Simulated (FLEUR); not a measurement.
# Magnetic state of NaCoO2 from several starts, part 2 of 2

Does NaCoO2 prefer parallel or opposed moments?

FLEUR MaX-R8.1; PBEsol; all-electron FLAPW, Dirac cores, scalar-relativistic bands.

So far. Step 2 (Order 1, typed as ferro +): After 40 cycles the seed has died away: no moment is left.

**4. Order 3, typed as antiferro q=(1/2,1/2,1/2) +-**

Reversing part of the moments tests the sign of the couplings between them.

The cell is doubled to 8 atoms to hold this order. The mesh is halved along the doubled vector, so that both cells sample the same points. The k list default-1 (kpts.xml, not shown) is a Γ-centred 4×8×8 mesh.

Input file inp.xml:

```
<?xml version="1.0" encoding="UTF-8" standalone="no"?>
<fleurInput fleurInputVersion="0.39">
   <comment>
      NaCoO2
   </comment>
   <calculationSetup>
      <cutoffs Kmax="4.4" Gmax="13.2" GmaxXC="13.2" numbands="0"/>
      <scfLoop itmax="130" minDistance="0.00002" maxIterBroyd="15" imix="Anderson" alpha="0.05" precondParam="0.0" spinf="2.0" sdNocoIR="T"/>
      <coreElectrons ctail="T" frcor="F" kcrel="0" coretail_lmax="0"/>
      <xcFunctional name="PBEs" relativisticCorrections="F"/>
      <magnetism jspins="2"/>
      <soc l_soc="F" theta="0.0" phi="0.0" spav="F"/>
      <expertModes spex="0" secvar="F"/>
      <geometryOptimization l_f="F" forcealpha="1.0" forcemix="BFGS" epsdisp="0.00001" epsforce="0.00001"/>
      <ldaU l_linMix="F" mixParam="0.05" spinf="1.0"/>
   </calculationSetup>
   <cell>
      <bzIntegration valenceElectrons="76.0" mode="hist" fermiSmearingEnergy="0.00110248">
         <kPointListSelection listName="default-1"/>
         <xi:include xmlns:xi="http://www.w3.org/2001/XInclude" href="kpts.xml"> </xi:include>
      </bzIntegration>
      <xi:include xmlns:xi="http://www.w3.org/2001/XInclude" href="sym.xml"> </xi:include>
      <bulkLattice scale="1.0">
         <bravaisMatrix>
            <row-1>    5.4449985845457576     3.1436713983933262    19.4515373523075397</row-1>
            <row-2>    0.0000000000188973     3.1436713983933262    19.4515373523075397</row-2>
            <row-3>    2.7224992922917761    -1.5718356993856357    19.4515373522697459</row-3>
         </bravaisMatrix>
      </bulkLattice>
   </cell>
   <atomSpecies>
      <species name="Sodium (Na)" element="Na" atomicNumber="11">
         <mtSphere radius="2.65" gridPoints="877" logIncrement="0.013"/>
         <atomicCutoffs lmax="10" lnonsphr="8"/>
         <electronConfig flipSpins="F">
            <coreConfig>(1s1/2)</coreConfig>
            <valenceConfig>(2s1/2) (2p1/2) (2p3/2) (3s1/2)</valenceConfig>
            <stateOccupation state="(3s1/2)" spinUp="0.500000" spinDown="0.500000"/>
         </electronConfig>
         <energyParameters s="3" p="3" d="3" f="4"/>
         <lo type="SCLO" l="0" n="2" eDeriv="0"/>
         <lo type="SCLO" l="1" n="2" eDeriv="0"/>
      </species>
      <species name="Cobalt (Co3.000" element="Co" atomicNumber="27">
         <mtSphere radius="2.28" gridPoints="753" logIncrement="0.016"/>
         <atomicCutoffs lmax="8" lnonsphr="6"/>
         <electronConfig flipSpins="F">
            <coreConfig>(1s1/2) (2s1/2) (2p1/2) (2p3/2)</coreConfig>
            <valenceConfig>(3s1/2) (3p1/2) (3p3/2) (4s1/2) (3d3/2) (3d5/2)</valenceConfig>
            <stateOccupation state="(3d3/2)" spinUp="2.0" spinDown="0.8"/>
            <stateOccupation state="(3d5/2)" spinUp="3.0" spinDown="1.2"/>
         </electronConfig>
         <energyParameters s="4" p="4" d="3" f="4"/>
         <lo type="SCLO" l="0" n="3" eDeriv="0"/>
         <lo type="SCLO" l="1" n="3" eDeriv="0"/>
      </species>
      <species name="Cobalt (Co-3.000" element="Co" atomicNumber="27">
         <mtSphere radius="2.28" gridPoints="753" logIncrement="0.016"/>
         <atomicCutoffs lmax="8" lnonsphr="6"/>
         <electronConfig flipSpins="F">
            <coreConfig>(1s1/2) (2s1/2) (2p1/2) (2p3/2)</coreConfig>
            <valenceConfig>(3s1/2) (3p1/2) (3p3/2) (4s1/2) (3d3/2) (3d5/2)</valenceConfig>
            <stateOccupation state="(3d3/2)" spinUp="0.8" spinDown="2.0"/>
            <stateOccupation state="(3d5/2)" spinUp="1.2" spinDown="3.0"/>
         </electronConfig>
         <energyParameters s="4" p="4" d="3" f="4"/>
         <lo type="SCLO" l="0" n="3" eDeriv="0"/>
         <lo type="SCLO" l="1" n="3" eDeriv="0"/>
      </species>
      <species name="Oxygen (O)" element="O" atomicNumber="8">
         <mtSphere radius="1.29" gridPoints="427" logIncrement="0.024"/>
         <atomicCutoffs lmax="6" lnonsphr="4"/>
         <electronConfig flipSpins="F">
            <coreConfig>(1s1/2)</coreConfig>
            <valenceConfig>(2s1/2) (2p1/2) (2p3/2)</valenceConfig>
            <stateOccupation state="(2p1/2)" spinUp="0.666667" spinDown="0.666667"/>
            <stateOccupation state="(2p3/2)" spinUp="1.333333" spinDown="1.333333"/>
         </electronConfig>
         <energyParameters s="2" p="2" d="3" f="4"/>
      </species>
   </atomSpecies>
   <atomGroups>
      <atomGroup species="Sodium (Na)">
         <relPos label="                   1">-1.000/4.000 .0000000000 .0000000000</relPos>
         <relPos label="                   2">1.000/4.000 .0000000000 .0000000000</relPos>
         <force calculate="T" relaxXYZ="TTT"/>
      </atomGroup>
      <atomGroup species="Cobalt (Co3.000">
         <relPos label="                   3">1.000/2.000 1.000/2.000 1.000/2.000</relPos>
         <force calculate="T" relaxXYZ="TTT"/>
      </atomGroup>
      <atomGroup species="Cobalt (Co-3.000">
         <relPos label="                   4">.0000000000 1.000/2.000 1.000/2.000</relPos>
         <force calculate="T" relaxXYZ="TTT"/>
      </atomGroup>
      <atomGroup species="Oxygen (O)">
         <relPos label="                   5">-.3652964700 .2305929400 .2305929400</relPos>
         <relPos label="                   7">.3652964700 -.2305929400 -.2305929400</relPos>
         <force calculate="T" relaxXYZ="TTT"/>
      </atomGroup>
      <atomGroup species="Oxygen (O)">
         <relPos label="                   6">.1347035300 .2305929400 .2305929400</relPos>
         <relPos label="                   8">-.1347035300 -.2305929400 -.2305929400</relPos>
         <force calculate="T" relaxXYZ="TTT"/>
      </atomGroup>
   </atomGroups>
   <output dos="F" band="F" slice="F">
      <bandDOS minEnergy="-.5*Htr" maxEnergy="0.5*Htr" sigma="0.015" storeEVData="T"/>
      <plotting iplot="0" polar="F">
         <plot TwoD="T" vec1="  1.0  0.0  0.0" vec2="  0.0  1.0  0.0" vec3="  0.0  0.0  1.0" zero="  0.0  0.0  0.0" file="plot"/>
      </plotting>
      <moessbauerParams electricFieldGradient="F" isomerShift="F" coreHyperfine="F" valenceHyperfine="F"/>
   </output>
</fleurInput>
```

Input file crystal.txt:

```
NaCoO2
&input film=F cartesian=F /
2.88136916438  1.66355926262  10.29331028401
0.00000000001  1.66355926262  10.29331028401
1.44068458220  -0.83177963141  10.29331028399
1.8897261246
1.0 1.0 1.0

8
11 0.00000000000  0.00000000000  0.00000000000
11 0.50000000000  0.00000000000  0.00000000000
27 0.75000000000  0.50000000000  0.50000000000 : 3.000
27 0.25000000000  0.50000000000  0.50000000000 : -3.000
8 0.88470353000  0.23059294000  0.23059294000
8 0.38470353000  0.23059294000  0.23059294000
8 0.61529647000  0.76940706000  0.76940706000
8 0.11529647000  0.76940706000  0.76940706000

&kpt div1=4 div2=8 div3=8 gamma=T /
```

On the command line:

```console
> OMP_NUM_THREADS=1 inpgen -f crystal.txt > inpgen.log  # inp.xml is then edited as shown
> OMP_NUM_THREADS=1 mpirun -n 4 fleur_MPI > fleur.log
```

What it wrote:

```text
[banner, memory and clock lines left out]
Welcome to FLEUR        (www.flapw.de)
      MaX-Release 8.1          (www.max-centre.eu)

 ========== k-point set info ==========
 Selected k-point list: default-1
 k-point list type: mesh
 0 x 0 x 0
 Number of k points: 80

 [... set-up left out ...]
 Iteration:     1   Distance:      29.96482583 me/bohr^3
 Iteration:     2   Distance:      23.74095163 me/bohr^3
 Iteration:     3   Distance:      19.73470619 me/bohr^3
 Iteration:     4   Distance:      18.59186223 me/bohr^3
 Iteration:     5   Distance:      18.49997649 me/bohr^3
[...]
<sumOfEigenvalues value="    -1911.9121729414">
               <coreElectrons value="-1869.5631735864"/>
               <valenceElectrons value="-42.3489993550"/>
            </sumOfEigenvalues>
         [... left out ...]
            <freeEnergy value="-3408.5951929534"/>
            <extrapolationTo0K value="-3408.5947785181"/>
         </totalEnergy>
         <densityConvergence units="me/bohr^3">
            <chargeDensity spin="1" distance="13.0819212089"/>
            <chargeDensity spin="2" distance="10.0623454363"/>
            <overallChargeDensity distance="11.5926227177"/>
            <spinDensity distance="20.2579864477"/>
         </densityConvergence>
      </iteration>
```

Elapsed: 11 min, on 4 MPI ranks of Intel Xeon Platinum 8488C (Sapphire Rapids), shared host; peak memory 0.96 GiB.

The run was cut off at its time limit.

After 26 cycles the density distance stands at 20 me/bohr³, above the threshold of 2e-05.

**5. Order 4, typed as no spin polarisation**

Without spin polarisation no moment can form, so the difference from the other runs is what forming moments gains.

The k list default-1 (kpts.xml, not shown) is a Γ-centred 8×8×8 mesh.

Input file inp.xml:

```
<?xml version="1.0" encoding="UTF-8" standalone="no"?>
<fleurInput fleurInputVersion="0.39">
   <comment>
      NaCoO2
   </comment>
   <calculationSetup>
      <cutoffs Kmax="4.4" Gmax="13.2" GmaxXC="13.2" numbands="0"/>
      <scfLoop itmax="130" minDistance="0.00002" maxIterBroyd="15" imix="Anderson" alpha="0.05" precondParam="0.0" spinf="2.0" sdNocoIR="T"/>
      <coreElectrons ctail="T" frcor="F" kcrel="0" coretail_lmax="0"/>
      <xcFunctional name="PBEs" relativisticCorrections="F"/>
      <magnetism jspins="1"/>
      <soc l_soc="F" theta="0.0" phi="0.0" spav="F"/>
      <expertModes spex="0" secvar="F"/>
      <geometryOptimization l_f="F" forcealpha="1.0" forcemix="BFGS" epsdisp="0.00001" epsforce="0.00001"/>
      <ldaU l_linMix="F" mixParam="0.05" spinf="1.0"/>
   </calculationSetup>
   <cell>
      <bzIntegration valenceElectrons="38.0" mode="hist" fermiSmearingEnergy="0.00110248">
         <kPointListSelection listName="default-1"/>
         <xi:include xmlns:xi="http://www.w3.org/2001/XInclude" href="kpts.xml"> </xi:include>
      </bzIntegration>
      <xi:include xmlns:xi="http://www.w3.org/2001/XInclude" href="sym.xml"> </xi:include>
      <bulkLattice scale="1.0">
         <bravaisMatrix>
            <row-1>    2.7224992922728788     1.5718356991966631     9.7257686761443232</row-1>
            <row-2>   -2.7224992922728788     1.5718356991966631     9.7257686761443232</row-2>
            <row-3>    0.0000000000000000    -3.1436713985634013     9.7257686761254245</row-3>
         </bravaisMatrix>
      </bulkLattice>
   </cell>
   <atomSpecies>
      <species name="Sodium (Na)" element="Na" atomicNumber="11">
         <mtSphere radius="2.65" gridPoints="877" logIncrement="0.013"/>
         <atomicCutoffs lmax="10" lnonsphr="8"/>
         <electronConfig flipSpins="F">
            <coreConfig>(1s1/2)</coreConfig>
            <valenceConfig>(2s1/2) (2p1/2) (2p3/2) (3s1/2)</valenceConfig>
            <stateOccupation state="(3s1/2)" spinUp="0.500000" spinDown="0.500000"/>
         </electronConfig>
         <energyParameters s="3" p="3" d="3" f="4"/>
         <lo type="SCLO" l="0" n="2" eDeriv="0"/>
         <lo type="SCLO" l="1" n="2" eDeriv="0"/>
      </species>
      <species name="Cobalt (Co)" element="Co" atomicNumber="27">
         <mtSphere radius="2.28" gridPoints="753" logIncrement="0.016"/>
         <atomicCutoffs lmax="8" lnonsphr="6"/>
         <electronConfig flipSpins="F">
            <coreConfig>(1s1/2) (2s1/2) (2p1/2) (2p3/2)</coreConfig>
            <valenceConfig>(3s1/2) (3p1/2) (3p3/2) (4s1/2) (3d3/2) (3d5/2)</valenceConfig>
            <stateOccupation state="(3d3/2)" spinUp="1.400000" spinDown="1.400000"/>
            <stateOccupation state="(3d5/2)" spinUp="2.100000" spinDown="2.100000"/>
         </electronConfig>
         <energyParameters s="4" p="4" d="3" f="4"/>
         <lo type="SCLO" l="0" n="3" eDeriv="0"/>
         <lo type="SCLO" l="1" n="3" eDeriv="0"/>
      </species>
      <species name="Oxygen (O)" element="O" atomicNumber="8">
         <mtSphere radius="1.29" gridPoints="427" logIncrement="0.024"/>
         <atomicCutoffs lmax="6" lnonsphr="4"/>
         <electronConfig flipSpins="F">
            <coreConfig>(1s1/2)</coreConfig>
            <valenceConfig>(2s1/2) (2p1/2) (2p3/2)</valenceConfig>
            <stateOccupation state="(2p1/2)" spinUp="0.666667" spinDown="0.666667"/>
            <stateOccupation state="(2p3/2)" spinUp="1.333333" spinDown="1.333333"/>
         </electronConfig>
         <energyParameters s="2" p="2" d="3" f="4"/>
      </species>
   </atomSpecies>
   <atomGroups>
      <atomGroup species="Sodium (Na)">
         <relPos label="                   1">.0000000000 .0000000000 .0000000000</relPos>
         <force calculate="T" relaxXYZ="TTT"/>
      </atomGroup>
      <atomGroup species="Cobalt (Co)">
         <relPos label="                   2">1.000/2.000 1.000/2.000 1.000/2.000</relPos>
         <force calculate="T" relaxXYZ="TTT"/>
      </atomGroup>
      <atomGroup species="Oxygen (O)">
         <relPos label="                   3">.2305929400 .2305929400 .2305929400</relPos>
         <relPos label="                   4">-.2305929400 -.2305929400 -.2305929400</relPos>
         <force calculate="T" relaxXYZ="TTT"/>
      </atomGroup>
   </atomGroups>
   <output dos="F" band="F" slice="F">
      <bandDOS minEnergy="-.5*Htr" maxEnergy="0.5*Htr" sigma="0.015" storeEVData="T"/>
      <plotting iplot="0" polar="F">
         <plot TwoD="T" vec1="  1.0  0.0  0.0" vec2="  0.0  1.0  0.0" vec3="  0.0  0.0  1.0" zero="  0.0  0.0  0.0" file="plot"/>
      </plotting>
      <moessbauerParams electricFieldGradient="F" isomerShift="F" coreHyperfine="F" valenceHyperfine="F"/>
   </output>
</fleurInput>
```

Input file crystal.txt:

```
NaCoO2
&input film=F cartesian=F /
1.44068458219  0.83177963131  5.14665514200
-1.44068458219  0.83177963131  5.14665514200
0.00000000000  -1.66355926271  5.14665514199
1.8897261246
1.0 1.0 1.0

4
11 0.00000000000  0.00000000000  0.00000000000
27 0.50000000000  0.50000000000  0.50000000000
8 0.23059294000  0.23059294000  0.23059294000
8 0.76940706000  0.76940706000  0.76940706000

&kpt div1=8 div2=8 div3=8 gamma=T /
```

What it wrote:

```text
[banner, memory and clock lines left out]
Welcome to FLEUR        (www.flapw.de)
      MaX-Release 8.1          (www.max-centre.eu)

 ========== k-point set info ==========
 Selected k-point list: default-1
 k-point list type: mesh
 0 x 0 x 0
 Number of k points: 68

 [... set-up left out ...]
 Iteration:     1   Distance:      44.66221741 me/bohr^3
 Iteration:     2   Distance:      39.95130478 me/bohr^3
 Iteration:     3   Distance:      24.26379835 me/bohr^3
 Iteration:     4   Distance:      28.79844541 me/bohr^3
 Iteration:     5   Distance:      23.08271443 me/bohr^3
[...]
<FermiEnergy value="0.3420646520" units="Htr"/>
         [... left out ...]
         <totalEnergy value="    -1704.3478726418" units="Htr">
            <sumOfEigenvalues value="     -955.1387548397">
               <coreElectrons value="-934.5433714005"/>
               <valenceElectrons value="-20.5953834392"/>
            </sumOfEigenvalues>
         [... left out ...]
            <freeEnergy value="-1704.3478726418"/>
            <extrapolationTo0K value="-1704.3478726418"/>
         </totalEnergy>
         <densityConvergence units="me/bohr^3">
            <chargeDensity spin="1" distance="0.0000081749"/>
         </densityConvergence>
      </iteration>
```

It took 33 s on 4 MPI ranks; peak memory 0.29 GiB; 2.2 min of CPU time.

Read from the output:

| Quantity | Value |
| --- | --- |
| free energy | -46377.6683 eV |
| program's band gap on this mesh (in a metal only a level spacing) | 0.8814 eV |
| final state | non-magnetic (no spin polarisation) |

It ends in the same state without moments as the first start; the 1.9e-4 meV a seeded atom between them is numerical noise.

**6. The states side by side**

Free energies are divided by the number of seeded atoms, so that cells of unlike size compare. Wavevectors q in the names are fractions of the primitive cell's reciprocal vectors.

Orders:

| start | final state | typed order kept | energy over the lowest (meV a seeded atom) | largest sphere moment (μB) | net moment (μB a primitive cell) | mesh matched | CPU time (s) |
| --- | --- | --- | --- | --- | --- | --- | --- |
| ferro + | non-magnetic | no | 0 | 0 | 0 | yes | 412.9 |
| no spin polarisation | non-magnetic | - | 1.85e-4 | 0 | 0 | yes | 131.6 |

**7. Outcome**

* lower run: without moments
* largest site spin moment: 0 μB

**Reading.** No opposed order could be compared. The parallel start holds moments up to 0 μB. 2 starts gave no converged result and are missing from the ranking; a lower order may hide there. No antiferromagnetic order was obtained, so the session says nothing on how the moments order.

[Logs and program files are shortened in this print: banners, set-up blocks, solver, clock and traceback lines can be left out without a mark of their own.]

[Logs are printed without paths, hosts, clocks, repeated set-up lines and the standing remarks that a program may print on its own settings, such as how far it seeks lower states.]

[Hosts, paths, dates, database ids (printed as entryN), source tags and the programs' standing remarks are cut or masked in the printed files.]

[Where a cell is said to come from a database of computed structures, the database is the Materials Project.]
